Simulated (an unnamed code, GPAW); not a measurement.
**Accuracy in the optics of Te2Mo (model structure)**

How far do the settings move the optical read-outs of Te2Mo (model structure)? The structure is a model built here, which may or may not match a known phase. The cell is first relaxed with the unnamed code.

Calculated with GPAW 26.7.0; DFT, revPBE, plane-wave PAW (GPAW data sets), scalar-relativistic, RPA, optical limit.

Report form: the programs' logs are mostly left out.

### Step 1. The starting structure

The cell holds 3 atoms: 2 Te and 1 Mo. Its edges and angles: a = 3.502 Å, b = 3.502 Å, c = 30.855 Å, α = 90.0°, β = 90.0°, γ = 120.0°. All W replaced by Mo in a single layer of Te2W. Vacuum lies along c. The height across the vacuum is the one that the program set for its solve, not the one typed.

### Step 2. Relaxation

The structure was built or cut out here, so it is relaxed before any spectrum is computed.

This step: DFT, revPBE, plane-wave PAW, default files, scalar-relativistic, relaxation (unnamed code).

input.yaml reads:

```yaml
crystal:
  lattice:
    - [3.5020648309, -2.9e-09, 0.0]
    - [-1.7510324129, 3.0328771107, 0.0]
    - [0.0, 0.0, 19.58657358]
  atoms:
    - { symbol: Te, position: [0.0, 0.0, 0.59005189] }
    - { symbol: Te, position: [0.0, 0.0, 0.40994811] }
    - { symbol: Mo, position: [0.6666666667, 0.3333333333, 0.5] }
  periodic: [true, true, false]
kpoints:
  mp_grid: { grid: [7, 7, 1] }
scf:
  occupations: { method: fermi_dirac, width: 0.05 }
hamiltonian:
  xc: revpbe
output:
  forces: true
  stress: true
relax:
  f_tol: 0.02
  max_steps: 50
  cell: {}
```

On the command line:

```
> dft run input.yaml --threads 1 --pin off --max-ram 4096MiB --backend cpu --events-out ev --progress --plain --runs-dir out
```

Wall time 33 s (1 thread of Arm Neoverse V2, shared host); peak memory 0.46 GiB.

With the open boundary the program solves in a cell lengthened to 30.9 Å along the normal; volumes below are of that cell.

The steps of the relaxation:

```csv
step,energy less that of the first step (eV),largest force component (eV/Å),volume (Å³)
1,0.0000,1.0646,327.72
2,0.1115,1.4746,336.38
3,-0.1074,0.1662,343.32
4,-0.1096,0.0095,343.11
5,-0.1097,0.0002,342.68
6*,-0.1103,0.0001,342.68
```

Relaxation steps marked * repeat the geometry before them on a plane-wave basis chosen anew for their cell, so energy and pressure can jump there. Relaxation step 2 was tried and not accepted.

Forces are held to the 12 operations that the run works with; a distortion that breaks them can't arise in this run.

```
cell as run  before  after  change
      a (Å)   3.502  3.581  +2.3 %
      b (Å)   3.502  3.581  +2.3 %
```

The atoms that moved most (Å, along periodic axes as changes of fractional coordinates times the final cell, across vacuum about the mean position):

```csv
atom,dx,dy,dz,length
Te2,0.000,0.000,-0.044,0.044
Te1,0.000,0.000,0.044,0.044
```

The relaxed structure:

```
Te Mo
1.0
     3.58108    0.00000    0.00000
    -1.79054    3.10131    0.00000
     0.00000    0.00000   30.85523
Te Mo
2 1
Direct
  0.00000 0.00000 0.37599
  0.00000 0.00000 0.25880
  0.66667 0.33333 0.31739
```

The relaxation ends with a largest force component of 5.5e-5 eV/Å.

### Step 3. Ground state

The self-consistent density comes first; it also tells whether there is a gap, which decides the occupations and the need for a Drude term.

This step: DFT, revPBE, plane-wave PAW (GPAW data sets), scalar-relativistic, ground state (GPAW 26.7.0).

The cell differs from the one that the last finished run ended in (c 30.855 → 19.587 Å).

gs.py reads:

```python
from ase import Atoms
from ase.dft.bandgap import bandgap
from gpaw import GPAW, PW, FermiDirac

atoms = Atoms(['Te', 'Te', 'Mo'],
              cell=[[3.581084940883, -0.000000002972, 0.000000000000],
                    [-1.790542467868, 3.101310533401, 0.000000000000],
                    [0.000000000000, 0.000000000000, 19.586573580000]],
              scaled_positions=[[1.000000000000, 1.000000000000, 0.592300438900],
                                [1.000000000000, 1.000000000000, 0.407699561100],
                                [0.666666666667, 0.333333333333, 0.500000000000]],
              pbc=[True, True, False])
atoms.calc = GPAW(mode=PW(500), xc='revPBE', kpts={'size': (7, 7, 1), 'gamma': True},
                  occupations=FermiDirac(0.05), maxiter=150, txt='gs.txt')
print('energy (eV)', atoms.get_potential_energy())
print('Fermi level (eV)', atoms.calc.get_fermi_level())
print('valence electrons', atoms.calc.get_number_of_electrons())
print('gap (eV)', bandgap(atoms.calc, output=None)[0])
print('direct gap (eV)', bandgap(atoms.calc, direct=True, output=None)[0])
atoms.calc.write('gs.gpw')
```

On the command line:

```
> OMP_NUM_THREADS=1 python gs.py
```

Read-outs, printed or worked out from the files:

```
energy                 : -17.50 eV
Fermi energy           : 0.1493 eV
gap on the k-mesh      : 1.331 eV
direct gap on the mesh : 1.331 eV
electrons              : 26
```

There is a gap, 1.33 eV on this mesh (points off the mesh can give less), so no carriers' term is needed.

### Step 4. Bands for the response

At the fixed density, many empty bands are solved on the mesh of the response, since the spectrum sums over them.

This step: DFT, revPBE, plane-wave PAW (GPAW data sets), scalar-relativistic, bands at fixed density (GPAW 26.7.0).

nscf.py reads:

```python
from ase.dft.bandgap import bandgap
from gpaw import GPAW, FermiDirac

calc = GPAW('gs.gpw').fixed_density(kpts={'size': (24, 24, 1), 'gamma': True}, nbands=56, convergence={'bands': 50},
                                    occupations=FermiDirac(0.001), txt='nscf.txt')
print('gap (eV)', bandgap(calc, output=None)[0])
print('direct gap (eV)', bandgap(calc, direct=True, output=None)[0])
print('top band over the Fermi level (eV)', min(calc.get_eigenvalues(kpt=k)[49] for k in range(len(calc.get_ibz_k_points()))) - calc.get_fermi_level())
calc.write('full.gpw', mode='all')
```

On the command line:

```
> OMP_NUM_THREADS=1 python nscf.py
```

This step gave:

| Property | Result |
| --- | --- |
| gap on the k-mesh | 1.019 eV |
| direct gap on the mesh | 1.019 eV |

### Step 5. Dielectric function, RPA

Local fields let the induced charge screen the field inside the cell, which as a rule lowers ε, most along directions where the density is uneven.

This step: DFT, revPBE, plane-wave PAW (GPAW data sets), scalar-relativistic, RPA, optical limit (GPAW 26.7.0).

df.py reads:

```python
from gpaw.response.df import DielectricFunction

df = DielectricFunction('full.gpw', frequencies={'type': 'nonlinear', 'domega0': 0.03, 'omega2': 8},
                        ecut=80,
                        eta=0.2,
                        nbands=50,
                        truncation='2D',
                        txt='df.txt')
for direction in ['x', 'z']:
    df.get_polarizability(xc='RPA', direction=direction, filename=f'df_{direction}.csv')
```

On the command line:

```
> OMP_NUM_THREADS=1 python df.py
```

Read-outs, printed or worked out from the files:

```
static polarisability along x : 9.162 Å
strongest absorbance peak     : 2.964 eV
peak absorbance               : 17.41 %
```

The absorbance of the free sheet, E ∥ x has structure finer than the step of the table below, so its rows give means over 0.5 eV, whole bins alone (the curve runs from 0 to 16.4 eV). Peaks (eV: height): 2.98: 17.4, 4.89: 16.9, 8.39: 14.7.

Values under the direct gap are tails of Lorentzian lines. Table of absorbance of the free sheet, E ∥ x by photon energy; means over each step:

```csv
photon energy (eV),"absorbance of the free sheet, E ∥ x (%)"
0.5,0.166
1.0,1.43
1.5,5.09
2.0,9.38
2.5,12.7
3.0,17.0
3.5,15.6
4.0,13.2
4.5,14.6
5.0,15.2
5.5,9.29
6.0,7.39
6.5,6.77
7.0,6.74
7.5,8.13
8.0,11.5
8.5,14.3
9.0,13.0
9.5,11.6
10.0,9.53
10.5,8.19
11.0,7.92
11.5,6.69
12.0,6.87
12.5,6.36
13.0,5.83
13.5,5.31
14.0,4.71
14.5,4.58
15.0,5.31
15.5,4.92
16.0,4.25
```

### Step 6. Fewer bands

The geometry of step 5 again, with the band count changed.

How many empty bands does the window need?

df.py: that of step 5 with these lines changed.

```diff
@@ -5,6 +5,6 @@
                         eta=0.2,
-                        nbands=50,
+                        nbands=25,
                         truncation='2D',
                         txt='df.txt')
-for direction in ['x', 'z']:
+for direction in ['x']:
     df.get_polarizability(xc='RPA', direction=direction, filename=f'df_{direction}.csv')
```

On the command line:

```
> OMP_NUM_THREADS=1 python df.py
```

Numbers from this step:

```
static polarisability along x : 8.967 Å
strongest absorbance peak     : 2.970 eV
peak absorbance               : 17.33 %
```

The runs together. The absorbance of the free sheet by photon energy; read off at these points:

```csv
photon energy (eV),base run (%),fewer bands (%)
0.00,0,0
0.50,0.138,0.136
1.00,1.33,1.30
1.50,4.79,4.72
2.00,9.30,9.23
2.50,12.3,12.1
3.00,17.4,17.3
3.50,15.6,15.6
4.00,13.1,13.1
4.50,14.5,14.5
4.89,16.8,16.9
5.00,15.8,16.0
5.50,8.99,9.18
6.00,7.41,-
6.50,6.78,-
7.00,6.68,-
7.50,8.01,-
8.00,11.2,-
8.39,14.7,-
8.50,14.5,-
9.00,12.9,-
9.50,11.7,-
10.00,9.65,-
10.50,8.10,-
11.00,8.00,-
11.50,6.55,-
12.00,6.93,-
12.50,6.35,-
13.00,5.77,-
13.50,5.40,-
14.00,4.76,-
14.50,4.42,-
15.00,5.36,-
15.50,4.90,-
16.00,4.18,-
```

The static polarisability goes from 9.16 to 8.97 Å and the strongest peak hardly moves (2.964 to 2.970 eV).

### Step 7. A changed input

In this try the input is made faulty on purpose, to show what that does.

df.py: that of step 6 with these lines changed.

```diff
@@ -5,6 +5,6 @@
                         eta=0.2,
-                        nbands=25,
+                        nbands=50,
                         truncation='2D',
                         txt='df.txt')
-for direction in ['x']:
+for direction in ['w']:
     df.get_polarizability(xc='RPA', direction=direction, filename=f'df_{direction}.csv')
```

On the command line:

```
> OMP_NUM_THREADS=1 python df.py
```

The run ended with an error.

The fault put into the input: a direction that is no axis.

The base run's input doesn't have this fault.

### Step 8. Tetrahedron sum

Another way to do the sum over the zone.

df.py: that of step 7 with these lines changed.

```diff
@@ -7,4 +7,5 @@
                         truncation='2D',
+                        integrationmode='tetrahedron integration',
                         txt='df.txt')
-for direction in ['w']:
+for direction in ['x']:
     df.get_polarizability(xc='RPA', direction=direction, filename=f'df_{direction}.csv')
```

On the command line:

```
> OMP_NUM_THREADS=1 python df.py
```

This step gave:

| Property | Result |
| --- | --- |
| static polarisability along x | 8.801 Å |
| strongest absorbance peak | 3.009 eV |
| peak absorbance | 17.84 % |

The tetrahedron sum gives smoother curves; where it departs from the point sum, at least one of the two isn't converged on this mesh.

The absorbance of the free sheet has structure finer than the step of the table below, so its rows give means over 0.5 eV, whole bins alone (the curve runs from 0 to 16.4 eV). Peaks (eV: height): base run 2.98: 17.4, 4.89: 16.9, 8.39: 14.7; tetrahedron sum 3.02: 17.8, 4.89: 17.1, 8.45: 14.3.

The runs together. Table of absorbance of the free sheet by photon energy; means over each step:

| photon energy (eV) | base run (%) | tetrahedron sum (%) |
| --- | --- | --- |
| 0.5 | 0.166 | 0.127 |
| 1.0 | 1.43 | 0.977 |
| 1.5 | 5.09 | 4.79 |
| 2.0 | 9.38 | 9.43 |
| 2.5 | 12.7 | 12.4 |
| 3.0 | 17.0 | 17.3 |
| 3.5 | 15.6 | 15.7 |
| 4.0 | 13.2 | 12.8 |
| 4.5 | 14.6 | 14.6 |
| 5.0 | 15.2 | 15.6 |
| 5.5 | 9.29 | 9.63 |
| 6.0 | 7.39 | 7.64 |
| 6.5 | 6.77 | 6.93 |
| 7.0 | 6.74 | 6.86 |
| 7.5 | 8.13 | 8.09 |
| 8.0 | 11.5 | 10.7 |
| 8.5 | 14.3 | 14.0 |
| 9.0 | 13.0 | 13.2 |
| 9.5 | 11.6 | 11.9 |
| 10.0 | 9.53 | 9.71 |
| 10.5 | 8.19 | 8.21 |
| 11.0 | 7.92 | 7.69 |
| 11.5 | 6.69 | 6.64 |
| 12.0 | 6.87 | 6.75 |
| 12.5 | 6.36 | 6.53 |
| 13.0 | 5.83 | 6.03 |
| 13.5 | 5.31 | 5.40 |
| 14.0 | 4.71 | 4.90 |
| 14.5 | 4.58 | 5.07 |
| 15.0 | 5.31 | 5.55 |
| 15.5 | 4.92 | 4.91 |
| 16.0 | 4.25 | 4.08 |

The static polarisability goes from 9.16 to 8.80 Å and the strongest peak goes from 2.96 to 3.01 eV.

### Step 9. Broadening, 0.5 eV

The broadening is typed; it stands in for lifetimes and for the finite mesh, and it sets peak heights.

df.py: that of step 8 with these lines changed.

```diff
@@ -4,6 +4,5 @@
                         ecut=80,
-                        eta=0.2,
+                        eta=0.5,
                         nbands=50,
                         truncation='2D',
-                        integrationmode='tetrahedron integration',
                         txt='df.txt')
```

On the command line:

```
> OMP_NUM_THREADS=1 python df.py
```

This step gave:

| Quantity | Value |
| --- | --- |
| static polarisability along x | 8.817 Å |
| strongest absorbance peak | 3.242 eV |
| peak absorbance | 14.46 % |

The absorbance of the free sheet has structure finer than the step of the table below, so its rows give means over 0.5 eV, whole bins alone (the curve runs from 0 to 16.4 eV). Peaks (eV: height): base run 2.98: 17.4, 4.89: 16.9, 8.39: 14.7; broadening, 0.5 eV 3.26: 14.5, 8.58: 12.6.

The runs together. The absorbance of the free sheet by photon energy; means over each step:

```csv
photon energy (eV),base run (%),"broadening, 0.5 eV (%)"
0.5,0.166,0.314
1.0,1.43,1.60
1.5,5.09,4.46
2.0,9.38,7.93
2.5,12.7,11.2
3.0,17.0,14.0
3.5,15.6,14.2
4.0,13.2,13.4
4.5,14.6,13.6
5.0,15.2,13.2
5.5,9.29,10.5
6.0,7.39,8.60
6.5,6.77,7.85
7.0,6.74,7.86
7.5,8.13,8.90
8.0,11.5,10.9
8.5,14.3,12.4
9.0,13.0,12.1
9.5,11.6,11.1
10.0,9.53,9.72
10.5,8.19,8.66
11.0,7.92,7.99
11.5,6.69,7.26
12.0,6.87,6.95
12.5,6.36,6.53
13.0,5.83,6.06
13.5,5.31,5.57
14.0,4.71,5.14
14.5,4.58,5.01
15.0,5.31,5.15
15.5,4.92,4.92
16.0,4.25,4.51
```

The static polarisability goes from 9.16 to 8.82 Å and the strongest peak goes from 2.96 to 3.24 eV.

### Step 10. Result

Missteps, static runs and runs along another axis are left out of this table.

The series side by side:

```csv
no.,run,static polarisability along x (Å),strongest absorbance peak (eV)
1,"dielectric function, RPA",9.162,2.964
2,fewer bands,8.967,2.970
3,tetrahedron sum,8.801,3.009
4,"broadening, 0.5 eV",8.817,3.242
```

### Step 11. Summary of results

```yaml
static_polarisability_along_x: 9.16 Å
strongest_absorbance_peak: 2.96 eV
peak_absorbance: 17.4 %
```

In words: The static polarisability, missteps apart, moves most in “tetrahedron sum” (-4 %), “broadening, 0.5 eV” (-4 %) and “fewer bands” (-2 %). In the base run the highest peak of the absorbance is 17.4 % of normally incident light, at 2.96 eV (E ∥ x, up to 16 eV). Across the runs of step 10 the static polarisability along x runs from 8.80 Å (tetrahedron sum) to 9.16 Å (dielectric function, RPA). Excitons and phonon-assisted transitions are missing; revPBE gaps are as a rule too small, which pulls the onset down and the polarisability up. Spin-orbit coupling is left out although heavy atoms are present. The sum runs over mesh points, so small or evenly spaced maxima can still be ripples of the mesh. The curves end at 16 eV, about where the summed bands run out. GPAW gives the polarisability directly, with the Coulomb interaction cut off across the sheet. In this version of GPAW the matrix elements of the optical limit are incomplete, which can lower ε − 1 by up to a tenth where first-row anions or d states rule, and shift it by more in d metals.

[Machine, clock and banner lines and Python warnings are left out of the logs.]

[Logs are printed without paths, hosts, clocks, repeated set-up lines and the standing remarks that a program may print on its own settings, such as how far it seeks lower states.]

[Hosts, paths, dates, database ids (printed as entryN), source tags and the programs' standing remarks are cut or masked in the printed files.]
